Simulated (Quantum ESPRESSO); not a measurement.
## NbC (Niobocarbide): potentials for phonons

Wanted: the same phonon run on NbC (Niobocarbide) at several levels.

Main program and level: Quantum ESPRESSO 7.5; DFT LDA, scalar-relativistic, plane waves, PseudoDojo norm-conserving pseudopotentials.

This is a report of a sequence of runs, with most program output left out.

## 1. The structure

The structure is cubic, space group Fm-3m (No. 225). The conventional cell has a = 4.469 Å, b = 4.469 Å, c = 4.469 Å, α = 90.00°, β = 90.00°, γ = 90.00°. Nearest to Nb lie 6 C at 2.23 Å. C has 6 Nb at 2.23 Å nearest. Farther neighbours are not listed.

## 2. A first look

A cheap run with smearing and empty bands tells whether the crystal has a gap, which decides between fixed occupations and smearing later on.

File probe.in:

```
&CONTROL
  calculation = 'scf'
  prefix      = 'x'
  outdir      = './tmp'
  pseudo_dir  = './pseudo'
  tprnfor     = .true.
  tstress     = .true.
  verbosity   = 'high'
/
&SYSTEM
  ibrav       = 0
  nat         = 2
  ntyp        = 2
  ecutwfc     = 82.0
  occupations = 'smearing'
  smearing    = 'gaussian'
  degauss     = 0.01
/
&ELECTRONS
  conv_thr         = 1.0d-07
  mixing_beta      = 0.7
  electron_maxstep = 100
/
ATOMIC_SPECIES
 Nb     92.9064  Nb.upf
 C      12.0110  C.upf
CELL_PARAMETERS angstrom
    -2.234550000    0.000000000    2.234550000
     0.000000000    2.234550000    2.234550000
    -2.234550000    2.234550000    0.000000000
ATOMIC_POSITIONS crystal
 Nb     0.000000000   0.000000000   0.000000000
 C      0.500000000   0.500000000   0.500000000
K_POINTS automatic
 8 8 8 0 0 0
```

The run is started by

```
$ OMP_NUM_THREADS=1 mpirun -n 4 pw.x -nk 4 -in probe.in > probe.out
```

Wall time 3.6 s (4 MPI ranks of Intel Xeon 6975P-C (Granite Rapids), shared host).

Read from the output:

- volume per atom: 11.16 Å³
- pressure: -8.466 GPa
- gap on the k-mesh: 0 eV

No gap opens on this mesh, so smearing is kept; the start stands at -8.5 GPa.

## 3. Relaxation

The relaxation runs at a cutoff a fifth above that of the response, since stress converges more slowly with the basis than frequencies do. Forces and stress are brought to rest with tight thresholds.

File relax.in:

```
&CONTROL
  calculation   = 'vc-relax'
  prefix        = 'x'
  outdir        = './tmp'
  pseudo_dir    = './pseudo'
  tprnfor       = .true.
  tstress       = .true.
  forc_conv_thr = 2.0d-05
  etot_conv_thr = 1.0d-07
  nstep         = 40
/
&SYSTEM
  ibrav       = 0
  nat         = 2
  ntyp        = 2
  ecutwfc     = 98
  occupations = 'smearing'
  smearing    = 'mv'
  degauss     = 0.02
/
&ELECTRONS
  conv_thr         = 1.0d-11
  mixing_beta      = 0.7
  electron_maxstep = 100
/
&IONS
/
&CELL
  press_conv_thr = 0.2
/
ATOMIC_SPECIES
 Nb     92.9064  Nb.upf
 C      12.0110  C.upf
CELL_PARAMETERS angstrom
    -2.234550000    0.000000000    2.234550000
     0.000000000    2.234550000    2.234550000
    -2.234550000    2.234550000    0.000000000
ATOMIC_POSITIONS crystal
 Nb     0.000000000   0.000000000   0.000000000
 C      0.500000000   0.500000000   0.500000000
K_POINTS automatic
 16 16 16 0 0 0
```

The run is started by

```
$ OMP_NUM_THREADS=1 mpirun -n 4 pw.x -nk 4 -in relax.in > relax.out
```

Elapsed: 87 s, on 4 MPI ranks.

Step by step:

| step | energy less that of the first step (eV) | largest force (eV/Å) | pressure (GPa) | volume (Å³) |
| --- | --- | --- | --- | --- |
| 1 | 0.0000 | 0.0000 | -8.41 | 22.32 |
| 2 | -0.0097 | 0.0000 | 5.66 | 21.37 |
| 3 | -0.0158 | 0.0000 | -0.24 | 21.74 |
| 4 | -0.0158 | 0.0000 | -0.01 | 21.73 |
| 5 | -0.0158 | 0.0000 | 0.00 | 21.73 |
| 6 | -0.0158 | 0.0000 | 0.01 | 21.73 |

| conventional cell, symmetrised | before | after | change |
| --- | --- | --- | --- |
| a (Å) | 4.469 | 4.429 | -0.9 % |
| b (Å) | 4.469 | 4.429 | -0.9 % |
| c (Å) | 4.469 | 4.429 | -0.9 % |
| volume (Å³/atom) | 11.16 | 10.86 | -2.6 % |

The relaxed structure:

```
CELL_PARAMETERS angstrom
-2.21470 0.00000 2.21470
0.00000 2.21470 2.21470
-2.21470 2.21470 0.00000
ATOMIC_POSITIONS crystal
Nb 0.00000 0.00000 0.00000
C 0.50000 0.50000 0.50000
```

The last row of the table of steps is pw.x's closing run on a basis chosen anew for the final cell, so its energy can jump.

Numbers from this step:

```
volume per atom : 10.86 Å³
pressure        : 0.006000 GPa
```

The volume changes by -2.6 % from the cell with which this run began.

## 4. Self-consistent run for the response

Perturbation theory inherits every error of the wavefunctions, so the threshold is set near the limit of the arithmetic. Smearing stays on, as the first look found no gap above 0.3 eV.

File scf.in:

```
&CONTROL
  calculation = 'scf'
  prefix      = 'x'
  outdir      = './tmp'
  pseudo_dir  = './pseudo'
  tprnfor     = .true.
  tstress     = .true.
/
&SYSTEM
  ibrav       = 0
  nat         = 2
  ntyp        = 2
  ecutwfc     = 82.0
  occupations = 'smearing'
  smearing    = 'mv'
  degauss     = 0.02
/
&ELECTRONS
  conv_thr         = 1.0d-12
  mixing_beta      = 0.7
  electron_maxstep = 100
/
ATOMIC_SPECIES
 Nb     92.9064  Nb.upf
 C      12.0110  C.upf
CELL_PARAMETERS angstrom
    -2.214703860    0.000000000    2.214703860
     0.000000000    2.214703860    2.214703860
    -2.214703860    2.214703860    0.000000000
ATOMIC_POSITIONS crystal
 Nb     0.000000000   0.000000000   0.000000000
 C      0.500000000   0.500000000   0.500000000
K_POINTS automatic
 16 16 16 0 0 0
```

The run is started by

```
$ OMP_NUM_THREADS=1 mpirun -n 4 pw.x -nk 4 -in scf.in > scf.out
```

The job ended after 24 s (4 MPI ranks; 95 s of CPU time).

This step gave:

```
pressure : -0.09100 GPa
```

The cell stands at -0.091 GPa, close enough for phonons.

## 5. Zone-centre response

At q = 0 one unit cell holds all displacements; symmetry groups them into irreducible representations that are solved one by one. With smeared occupations no response to a homogeneous field can be asked.

File ph.in:

```
phonons
&INPUTPH
  prefix       = 'x'
  outdir       = './tmp'
  fildyn       = 'g.dyn'
  tr2_ph       = 1.0d-18
  alpha_mix(1) = 0.4
  nmix_ph      = 8
/
0.000000000000 0.000000000000 0.000000000000
```

The run is started by

```
$ OMP_NUM_THREADS=1 mpirun -n 4 ph.x -nk 4 -in ph.in > ph.out
```

Elapsed: 2.3 min, on 4 MPI ranks.

Read from the output:

```
largest acoustic frequency at the zone centre before the sum rule : 0.76 cm⁻¹
highest optical zone-centre mode (no LO-TO term)                  : 552.9 cm⁻¹
lowest optical zone-centre mode                                   : 552.9 cm⁻¹
```

The acoustic modes at Γ come out as far as 0.8 cm⁻¹ from zero, where they should vanish, a small numerical error.

## 6. Zone-centre analysis

A rigid shift of the crystal must cost nothing, but grids and finite bases break this; the acoustic sum rule is imposed before the matrix is diagonalised again.

File dynmat.in:

```
&INPUT
  fildyn = 'g.dyn'
  asr    = 'simple'
  fileig = 'dynmat.eig'
/
```

The run is started by

```
$ dynmat.x -in dynmat.in > dynmat.out
```

It took 0.58 s on 1 thread.

Unit eigenvectors of the mass-weighted matrix after the sum rule; no LO-TO term. The modes at Γ (shares of kinetic energy by element, %):

| mode | frequency (cm⁻¹) | symmetry | Nb % | C % |
| --- | --- | --- | --- | --- |
| 1 | 0.0 | acoustic | 89 | 11 |
| 2 | 0.0 | acoustic | 89 | 11 |
| 3 | 0.0 | acoustic | 89 | 11 |
| 4 | 552.9 | T1u | 11 | 89 |
| 5 | 552.9 | T1u | 11 | 89 |
| 6 | 552.9 | T1u | 11 | 89 |

Displacements in mode 5 (552.9 cm⁻¹), the largest set to 1:
```
Nb1  0.00  0.00 -0.13
C2   0.00  0.00  1.00
```

The rule moves no optical mode by more than 0.1 cm⁻¹.

## 7. Relaxation, LDA, JTH PAW

Each level has its own equilibrium cell, and frequencies belong to that cell.

The potential files change with the level, under the same file names as before.

This step: DFT LDA, scalar-relativistic, plane waves, JTH PAW pseudopotentials (Quantum ESPRESSO 7.5).

Edit relax.in of step 3 so:

```diff
@@ -15,3 +15,4 @@
   ntyp        = 2
-  ecutwfc     = 98
+  ecutwfc     = 60
+  ecutrho     = 300.0
   occupations = 'smearing'
@@ -34,5 +35,5 @@
 CELL_PARAMETERS angstrom
-    -2.234550000    0.000000000    2.234550000
-     0.000000000    2.234550000    2.234550000
-    -2.234550000    2.234550000    0.000000000
+    -2.214703860    0.000000000    2.214703860
+     0.000000000    2.214703860    2.214703860
+    -2.214703860    2.214703860    0.000000000
 ATOMIC_POSITIONS crystal
```

The run is started by

```
$ OMP_NUM_THREADS=1 mpirun -n 4 pw.x -nk 4 -in relax.in > relax.out
```

Wall time 40 s (4 MPI ranks).

Step by step:

| step | energy less that of the first step (eV) | largest force (eV/Å) | pressure (GPa) | volume (Å³) |
| --- | --- | --- | --- | --- |
| 1 | 0.0000 | 0.0000 | -1.00 | 21.73 |
| 2 | -0.0001 | 0.0000 | 0.70 | 21.61 |
| 3 | -0.0002 | 0.0000 | 0.00 | 21.66 |
| 4 | -0.0002 | 0.0000 | 0.00 | 21.66 |
| 5 | -0.0002 | 0.0000 | 0.00 | 21.66 |

| conventional cell, symmetrised | before | after | change |
| --- | --- | --- | --- |
| a (Å) | 4.429 | 4.425 | -0.1 % |
| b (Å) | 4.429 | 4.425 | -0.1 % |
| c (Å) | 4.429 | 4.425 | -0.1 % |
| volume (Å³/atom) | 10.86 | 10.83 | -0.3 % |

The relaxed structure:

```
Nb C
1.0
    -2.21247    0.00000    2.21247
     0.00000    2.21247    2.21247
    -2.21247    2.21247    0.00000
Nb C
1 1
Cartesian
  0.0000 0.0000 0.0000
  -2.2125 2.2125 2.2125
```

This step gave:

```yaml
volume_per_atom: 10.83 Å³
pressure: 0.002 GPa
```

The volume changes by -0.3 % from the cell with which this run began.

## 8. Self-consistent run for the response, LDA, JTH PAW

Edit scf.in of step 4 so:

```diff
@@ -12,3 +12,4 @@
   ntyp        = 2
-  ecutwfc     = 82.0
+  ecutwfc     = 50.0
+  ecutrho     = 250.0
   occupations = 'smearing'
@@ -26,5 +27,5 @@
 CELL_PARAMETERS angstrom
-    -2.214703860    0.000000000    2.214703860
-     0.000000000    2.214703860    2.214703860
-    -2.214703860    2.214703860    0.000000000
+    -2.212467427    0.000000000    2.212467427
+     0.000000000    2.212467427    2.212467427
+    -2.212467427    2.212467427    0.000000000
 ATOMIC_POSITIONS crystal
```

The run is started by

```
$ OMP_NUM_THREADS=1 mpirun -n 4 pw.x -nk 4 -in scf.in > scf.out
```

Wall time 9.4 s (4 MPI ranks).

Read from the output:

| Item | Value |
| --- | --- |
| pressure | -0.147 GPa |

## 9. Linear response at Γ, LDA, JTH PAW

It starts from a fresh copy of the ground state of step 8.

ph.in is that of step 5.

The run is started by

```
$ OMP_NUM_THREADS=1 mpirun -n 4 ph.x -nk 4 -in ph.in > ph.out
```

It took 1.7 min on 4 MPI ranks; 6.7 min of CPU time.

This step gave:

- largest acoustic frequency at the zone centre before the sum rule: 1.1 cm⁻¹
- highest optical zone-centre mode (no LO-TO term): 553.7 cm⁻¹
- lowest optical zone-centre mode: 553.7 cm⁻¹

The acoustic modes at Γ come out as far as 1.1 cm⁻¹ from zero, where they should vanish, a small numerical error.

## 10. Modes with the sum rule, LDA, JTH PAW

dynmat.in is that of step 6.

The run is started by

```
$ dynmat.x -in dynmat.in > dynmat.out
```

Elapsed: 0.56 s, on 1 thread.

Unit eigenvectors of the mass-weighted matrix after the sum rule; no LO-TO term. Modes at Γ, with each element's share of the kinetic energy:

| mode | frequency (cm⁻¹) | symmetry | Nb % | C % |
| --- | --- | --- | --- | --- |
| 1 | 0.0 | acoustic | 89 | 11 |
| 2 | 0.0 | acoustic | 89 | 11 |
| 3 | 0.0 | acoustic | 89 | 11 |
| 4 | 553.7 | T1u | 11 | 89 |
| 5 | 553.7 | T1u | 11 | 89 |
| 6 | 553.7 | T1u | 11 | 89 |

With LDA and JTH PAW the highest optical mode lies at 554 cm⁻¹, +0.2 % from the first level, in a cell 0.3 % smaller.

## 11. The ladder

Simple sum rule. Levels:

| functional | potentials | ecutwfc (Ry) | k mesh | volume (Å³/atom) | pressure (GPa) | gap (eV) | optical mode 1 (cm⁻¹) | optical mode 2 (cm⁻¹) | optical mode 3 (cm⁻¹) | mean ε∞ | CPU time (s) |
| --- | --- | --- | --- | --- | --- | --- | --- | --- | --- | --- | --- |
| LDA | PseudoDojo norm-conserving | 82 | 16x16x16 | 10.86 | -0.09 | 0 | 552.9 | 552.9 | 552.9 | – | 646.5 |
| LDA | JTH PAW | 50 | 16x16x16 | 10.83 | -0.15 | 0 | 553.7 | 553.7 | 553.7 | – | 440.9 |

## 12. What came out

- space group after relaxation: Fm-3m
- volume per atom: 10.9 Å³
- highest optical zone-centre mode (no LO-TO term): 552.9 cm⁻¹
- imaginary optical modes at the zone centre, first level (no q mesh in this session): none
- highest listed optical mode, LDA with PseudoDojo NC: 552.9 cm⁻¹
- highest listed optical mode, LDA with JTH PAW: 553.7 cm⁻¹

**Reading.** Counted from their means, the levels span 0.3 % in volume and 0.2 % in the highest listed mode, with one functional throughout. Left out of this account: PBE+D3(BJ) with GBRV ultrasoft, since it is gradient-corrected and no frozen-mode check or second program bears its response out; PBE with PseudoDojo NC, since it is gradient-corrected and no frozen-mode check or second program bears its response out; PBEsol with PseudoDojo NC, since it is gradient-corrected and no frozen-mode check or second program bears its response out; Wu-Cohen GGA with GBRV ultrasoft, since it is gradient-corrected and no frozen-mode check or second program bears its response out; vdW-DF-cx with GBRV ultrasoft, since it is gradient-corrected and no frozen-mode check or second program bears its response out. What is said of the levels holds for those shown. At the LDA level the optical modes of NbC (Niobocarbide) at the zone centre lie at 553 cm⁻¹. These are harmonic frequencies at zero temperature: anharmonic shifts and linewidths and thermal expansion are left out. In a metal the frequencies hang on the k mesh and the smearing, most of all near Kohn anomalies. The runs are without spin polarisation, although the cell has an odd electron count or an open d or f shell, so a magnetic state was not tested.

[Host names and launcher messages were left out of these logs when they were recorded.]

[Logs are printed without paths, hosts, clocks, repeated set-up lines and the standing remarks that a program may print on its own settings, such as how far it seeks lower states.]

[Hosts, paths, dates, database ids (printed as entryN), source tags and the programs' standing remarks are cut or masked in the printed files.]
